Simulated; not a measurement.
# B (R-3m): B_i (6-fold void), q = −1, part 2 of 2

Aim: the structure, spin and electronic states of B_i (6-fold void) in B (R-3m) with charge −1. The model is a cell of 96 host atoms with 1 B put in.

Plane-wave PAW DFT, PBEsol, HSE06 and PBE0; relaxation and single points of a defect supercell at fixed charge in a uniform background.

So far. Step 2 (Relaxing the atoms, PBEsol): Among the atoms that came to bonding distance: B10–B97 1.61 Å (from 2.12); B11–B97 1.69 Å (from 2.12); B12–B97 1.66 Å (from 2.12).

In doubt: a hybrid run on one k-point, which bears on gaps, levels and energies.

## (3) Geometry, HSE06

Level of this step: plane-wave PAW DFT, HSE06; relaxation of all atoms of a supercell at fixed charge in a uniform background; PAW set soft_1.

A change of functional changes the forces, most of all where a carrier localises, so the structure is relaxed again under HSE06.

Input file qm1.hrelax/input.yaml:

```yaml
crystal:
  checkpoint: "../qm1.relax.run"
  host: checkpoint
total_charge: -1
basis:
  ecutwfc: 420
  xc_grid: 2
hamiltonian:
  xc: hse06
  pseudopotentials: { kind: paw, paw: { folder: soft_1 } }
kpoints:
  mp_grid: { grid: [1, 1, 1], shift: [0.25, 0.25, 0.25] }
scf:
  occupations: { method: fixed }
  max_iter: 80
output:
  forces: true
  charged_corrections:
    epsilon: [10.4, 10.4, 7.74]
    static_epsilon: [10.58, 10.58, 7.78]
    defect_position: [0.25, 0.25, 0.25]
relax:
  f_tol: 0.03
  max_steps: 40
  escape_saddle: false
checkpoint:
  read: "../qm1.relax.run"
  write: "../qm1.hrelax.run"
  compress: false
  write_wavefunctions: true
  write_every: 100000
```

Run with:

```sh
dft run input.yaml --threads 8 --pin off --max-ram 18841MiB --backend cpu --events-out ev --progress --plain --runs-dir out
```

Numbers of over 12 decimals in the logs are rounded to 6 here.

Log:

```text
[...]
Warning: kpoints.mp_grid.shift: disabling space-group detection — at a shift other than 0 and half a step a hybrid functional's run that is held to the crystal's symmetry can end above its lowest state, and by default nothing tells of it, so the full k-mesh [...]
Warning: checkpoint.read: hamiltonian.xc differs: saved pbesol, current hse06; the SCF iterates under this deck's functional from the saved state
crystal.checkpoint: the structure is that of <dir>, a `relax` run, at its step 10: its result, under pbesol at a charge of -1 e; 97 atoms read, 0 with a starting moment; this deck's functional is hse06; crystal.structure_sha256 for this input is
exact exchange: scf.exx.singularity resolves to wigner_seitz, which cuts the screened interaction at the faces of the exchange supercell's Wigner-Seitz cell, so that each pair interacts once, at the shortest of its separations (the periodic images that this [...]
[...]
davidson cushion auto → on  (no smearing: the cushion is to keep the highest requested band from converging to the state above it; pin scf.eigensolver.cushion to override)
Crystal: 97 atoms, lattice volume = 686.379 Å³
Basis set: ecut = 420 eV, 13449 PW (Γ), exchange–correlation on 144×144×144 points (8 copies of the dense FFT grid, shifted against one another)
Bands: 243, of which v1, the nominal top of the filled ones, is band 146 counted from 1 (145 counted from 0)
Symmetry: 1 space group operations
k-points: 1
[...]
iter 1 solved again at ethr=2.39e-5 eV; its pass at ethr=1.00e-1 eV (dr2=6.98e-2 eV) is discarded
[...]
SCF iter  10: F=-15107.964627 eV  HF=-15107.964627 eV  |F-HF|=3.41e-8  |Δ(HF+E_count)|=   6.98e-8  Δρ=2.29e-6  dr2=6.68e-8  ethr=4.93e-11  ⟨swp⟩=4.0  Hψ=659  notcnv=0
SCF 1 converged in 10 iterations: F = -15107.964627 eV  dr2 = 6.68e-8
[...]
Exchange kernel: α = 0.2500, screened, ω = 0.2079 Å⁻¹, Wigner–Seitz truncation, v(0) = 852.0736 eV·Å³, q-mesh 1×1×1, nearest image of the exchange supercell L = 9.75 Å, pair-density grid 40×40×40, without the augmentation charges, whose exchange is taken in [...]
Frozen-core exchange: fock
[...]
SCF iter   9: F=-15118.421779 eV  HF=-15118.421781 eV  |F-HF|=2.26e-6  |Δ(HF+E_count)|=   1.68e-5  Δρ=1.61e-5  dr2=1.08e-5  ethr=3.04e-8  ⟨swp⟩=3.0  Hψ=613  notcnv=0
SCF 2 stopped early in 9 iterations: F = -15118.421779 eV  dr2 = 1.08e-5
  Residual-converged pass: ⟨swp⟩=4.0  Hψ=593  notcnv=0  max |occ|·‖R‖ = 6.3e-6 eV (tolerance 6.7e-6 eV)  dr2=1.09e-5  dr2_onsite=1.62e-8  max |Δocc| = 0.0e0
hybrid outer 1: dexx = +7.172e-2 eV, tail = 3.53e-5 eV
SCF iter   1: F=—  HF=-15118.421941 eV  |F-HF|=—  |Δ(HF+E_count)|=         —  Δρ=3.43e-5  dr2=2.05e-5  ethr=6.04e-8  ⟨swp⟩=6.0  Hψ=582  notcnv=0
[...]
SCF iter   4: F=-15118.421939 eV  HF=-15118.421939 eV  |F-HF|=6.38e-8  |Δ(HF+E_count)|=   5.86e-8  Δρ=2.74e-6  dr2=8.13e-8  ethr=2.02e-10  ⟨swp⟩=8.0  Hψ=639  notcnv=0
SCF 3 converged in 4 iterations: F = -15118.421939 eV  dr2 = 8.13e-8
[...]
hybrid outer 2: dexx = +1.365e-6 eV, tail = 1.65e-7 eV, Δε = 7.98e-4 eV (about 7.35e-5 eV left of the loop's levels), ΔF = 3.40e-3 eV/Å (tail 6.23e-4)
WARN: the filled states extend beyond the cell (their overlap across the Brillouin zone is 0.282, against 0 in a metal and nearly 1 for localised states). With one k-point a hybrid's gap, moments and forces can then be wrong. [...]
relax step   1: F+E_penalty+E_count = -15118.42193886 eV  Δ(F+E_penalty+E_count) = +0.000e0 eV  max|allowed force component| = 2.319e-1 eV/Å  Δτ_max = 0.0000 Å  (23 SCF iters, accepted)
[...]
relax step   2: F+E_penalty+E_count = -15118.44515116 eV  Δ(F+E_penalty+E_count) = -2.321e-2 eV  max|allowed force component| = 1.317e-1 eV/Å  Δτ_max = 0.0074 Å  (9 SCF iters, dr2 threshold 3.36e-6 eV, accepted)
relax step   3: F+E_penalty+E_count = -15118.45486268 eV  Δ(F+E_penalty+E_count) = -9.712e-3 eV  max|allowed force component| = 3.057e-2 eV/Å  Δτ_max = 0.0089 Å  (12 SCF iters, dr2 threshold 1.08e-6 eV, accepted)
[...]
relax step   4: F+E_penalty+E_count = -15118.45602586 eV  Δ(F+E_penalty+E_count) = -1.163e-3 eV  max|allowed force component| = 2.294e-2 eV/Å  Δτ_max = 0.0039 Å  (13 SCF iters, accepted)
hybrid SCF converged: 2 outer / 13 inner (+0 warm-up), last move |dexx| = 4.17e-9 eV, tail = 3.77e-9 eV
Stability not checked: this state was not tested for a lower state beside it, because the functional holds exact exchange (a hybrid, or Hartree-Fock), whose exchange loop this test does not read (fock_operator; see scf.lower_state_search)
Free energy (F): -15118.456026 eV
[...]
Internal energy: -15118.456026 eV  (E = F + TS)
E sigma→0 (E₀):  -15118.456026 eV
Fermi energy:    9.811025 eV
[...]
--- Forces (eV/Å), atoms counted from 1 ---
  atom   1  B      0.00258815     0.00285633     0.00083045
  atom   2  B      0.00303047     0.00073703     0.00177938
  [... 4 atoms left out ...]
  atom   7  B      0.01144307     0.00511851     0.00783288
  atom   8  B      0.00852160     0.00350879     0.00627789
  atom   9  B     -0.01181701    -0.00560733    -0.01111654
  atom  10  B     -0.00251599    -0.00130283     0.02293662
  atom  11  B     -0.00537977     0.00070135    -0.00155966
  atom  12  B     -0.01207599    -0.00092699    -0.00954589
  [... 2 atoms left out ...]
  atom  15  B      0.00233947    -0.00635067    -0.00081289
  atom  16  B     -0.00093402     0.00450530     0.00048058
  [... 10 atoms left out ...]
  atom  27  B     -0.01008471     0.01986579     0.00250134
  [... 69 atoms left out ...]
  atom  97  B      0.01839209    -0.01098427    -0.01036225
  max |Σ_I F_I| component: 9.67e-6 eV/Å
[...]
--- Band table (eV) ---
[...]
guard bands above this table: 23 of the run's 243 bands. The solve was not asked for them (output.publish_guard_bands: true or output.eigenvalues: true publishes all)
--- Relaxed structure (4 steps of the walk, 4 accepted, 0 SCFs on fresh bases) ---
  F+E_penalty+E_count = -15118.45602586 eV   max|allowed force component| = 2.294e-2 eV/Å
  atoms:
    - { symbol: B, position: [0.001296, 0.327768, 0.006596] }
    - { symbol: B, position: [0.001186, 0.006293, 0.328131] }
    [... 4 atoms left out ...]
    - { symbol: B, position: [0.103382, 0.313107, 0.117488] }
    - { symbol: B, position: [0.104062, 0.116488, 0.313675] }
    - { symbol: B, position: [0.318266, 0.111670, 0.112891] }
    - { symbol: B, position: [0.147753, 0.398427, 0.396177] }
    - { symbol: B, position: [0.421452, 0.178127, 0.366704] }
    - { symbol: B, position: [0.425141, 0.366856, 0.178709] }
    [... 2 atoms left out ...]
    - { symbol: B, position: [0.329358, 0.017439, 0.489969] }
    - { symbol: B, position: [0.171743, 0.487026, 1.004170] }
    [... 10 atoms left out ...]
    - { symbol: B, position: [0.329655, 0.486581, 0.021318] }
    [... 69 atoms left out ...]
    - { symbol: B, position: [0.274311, 0.288450, 0.277324] }
```

Elapsed: 3.5 min, on 8 threads of Arm Neoverse V2, shared host; peak memory 2 GiB; 27 min of CPU time.

Step by step:

```
step  energy less that of the first step (eV)  largest force component (eV/Å)
   1                                   0.0000                          0.2319
   2                                  -0.0232                          0.1317
   3                                  -0.0329                          0.0306
   4                                  -0.0341                          0.0229
```

The atoms that moved most (Å):

```
atom      dx      dy      dz  length
 B97  -0.010  -0.012   0.010   0.018
 B48   0.014   0.005   0.003   0.016
 B47   0.011   0.010   0.004   0.016
 B55  -0.010  -0.011  -0.004   0.015
 B92   0.013  -0.004   0.002   0.013
 B91   0.005   0.012   0.001   0.013
 B56  -0.012  -0.003  -0.003   0.013
 B27  -0.004   0.012  -0.002   0.013
```

The largest force component ends at 0.0229 eV/Å, within the tolerance of 0.03 eV/Å. The energy fell by 0.03 eV.

Neighbours of B97 at the end:

```
atom  distance (Å)
 B10         1.603
 B12         1.659
 B11         1.686
 B27         2.265
 B15         2.406
 B26         2.613
 B49         2.631
 B13         2.640
 B50         2.695
```

## (4) Single point

This run also reports how far each state near the gap is spread.

Input file qm1.hyb/input.yaml:

```yaml
crystal:
  checkpoint: "../qm1.hrelax.run"
  host: checkpoint
total_charge: -1
basis:
  ecutwfc: 420
  xc_grid: 2
hamiltonian:
  xc: hse06
  pseudopotentials: { kind: paw, paw: { folder: soft_1 } }
kpoints:
  mp_grid: { grid: [1, 1, 1], shift: [0.25, 0.25, 0.25] }
scf:
  occupations: { method: fixed }
  max_iter: 80
output:
  forces: true
  charged_corrections:
    epsilon: [10.4, 10.4, 7.74]
    static_epsilon: [10.58, 10.58, 7.78]
    defect_position: [0.25, 0.25, 0.25]
  eigenvalues: true
  eigenstates: { localisation: true }
  populations: true
checkpoint:
  read: "../qm1.hrelax.run"
  write: "../qm1.hyb.run"
  compress: false
  write_wavefunctions: false
  write_every: 100000
```

Log:

```text
Error: inconsistent input (output.charged_corrections.static_epsilon): in a host of one element the moves of its sublattices along the charge's field cancel in the sum by which one of two constants is taken: a run that moves no atom types one constant, with [...]
```

Run time: 0.26 s. Hardware: 8 threads; peak memory 0.13 GiB.

The input was rejected at the start.

The program's message: “Error: inconsistent input (output.charged_corrections.static_epsilon): in a host of one element the moves of its sublattices along the charge's field cancel in the sum by which one of two constants is …”

## (5) Single point on the relaxed structure, PBE0

PBE0 on the same structure is run to see how far the result rests on the functional; the sampling changes too, to a 2×2×2 shifted mesh, so differences hold both changes.

The sampling is now a 2×2×2 shifted mesh.

Input file qm1.hyb2/input.yaml:

```yaml
crystal:
  checkpoint: "../qm1.hrelax.run"
  host: checkpoint
total_charge: -1
basis:
  ecutwfc: 420
  xc_grid: 2
hamiltonian:
  xc: pbe0
  pseudopotentials: { kind: paw, paw: { folder: soft_1 } }
kpoints:
  mp_grid: { grid: [2, 2, 2], shift: [0.5, 0.5, 0.5] }
scf:
  occupations: { method: fixed }
  max_iter: 80
output:
  forces: true
  charged_corrections:
    epsilon: [10.4, 10.4, 7.74]
    static_epsilon: [10.58, 10.58, 7.78]
    defect_position: [0.25, 0.25, 0.25]
  eigenvalues: true
checkpoint:
  read: "../qm1.hrelax.run"
  write: "../qm1.hyb2.run"
  compress: false
  write_wavefunctions: false
  write_every: 100000
```

Log:

```text
Error: inconsistent input (output.charged_corrections.static_epsilon): in a host of one element the moves of its sublattices along the charge's field cancel in the sum by which one of two constants is taken: a run that moves no atom types one constant, with [...]
```

The job ended after 0.24 s (8 threads; peak memory 0.13 GiB).

The program refused the input before any cycle.

The program's message: “Error: inconsistent input (output.charged_corrections.static_epsilon): in a host of one element the moves of its sublattices along the charge's field cancel in the sum by which one of two constants is …”

## (6) Results

```json
{
 "charge": "−1",
 "total moment": "none, the run has no spin polarisation",
 "energy gained in the first finished relaxation of this state as set up": "5.36 eV, from the start as set up",
 "largest displacement from the places given at the start (HSE06)": "0.76 Å, counted against the far atoms",
 "neighbours of B97 (HSE06)": "B 1.60, B 1.66, B 1.69, B 2.26, B 2.41, B 2.61, B 2.63, B 2.64 Å"
}
```

What this shows: At charge −1 the cell relaxes by 5.36 eV from its start (a figure that depends in part on that start) in its first finished relaxation; after the last one (HSE06) atoms stand up to 0.76 Å from the places given at the start. The energy fell by 5.359 eV from the randomly displaced start; against the sites as typed, B97 ends farthest off, by 0.74 Å, once the mean shift is taken out. B97 ends 0.74 Å from where it was put, so the defect's name tells the start alone. Under HSE06, first to last step the energy falls by 0.034 eV; the largest move, 0.018 Å, is that of B97. The character of the states at the filling edge was not obtained, because no run with that analysis finished for this charge. What this leaves open: one k-point off the zone centre stands for the whole zone.

[Logs are printed without paths, hosts, clocks, repeated set-up lines and the standing remarks that a program may print on its own settings, such as how far it seeks lower states.]

[Hosts, paths, dates, database ids (printed as entryN), source tags and the programs' standing remarks are cut or masked in the printed files.]

[A defect's name tells the site on which it was built; relaxed atoms can leave that site.]

[For some hosts the program warned that the k-mesh of the response run may be too coarse for force constants and the static dielectric constant; such warnings are not shown here.]
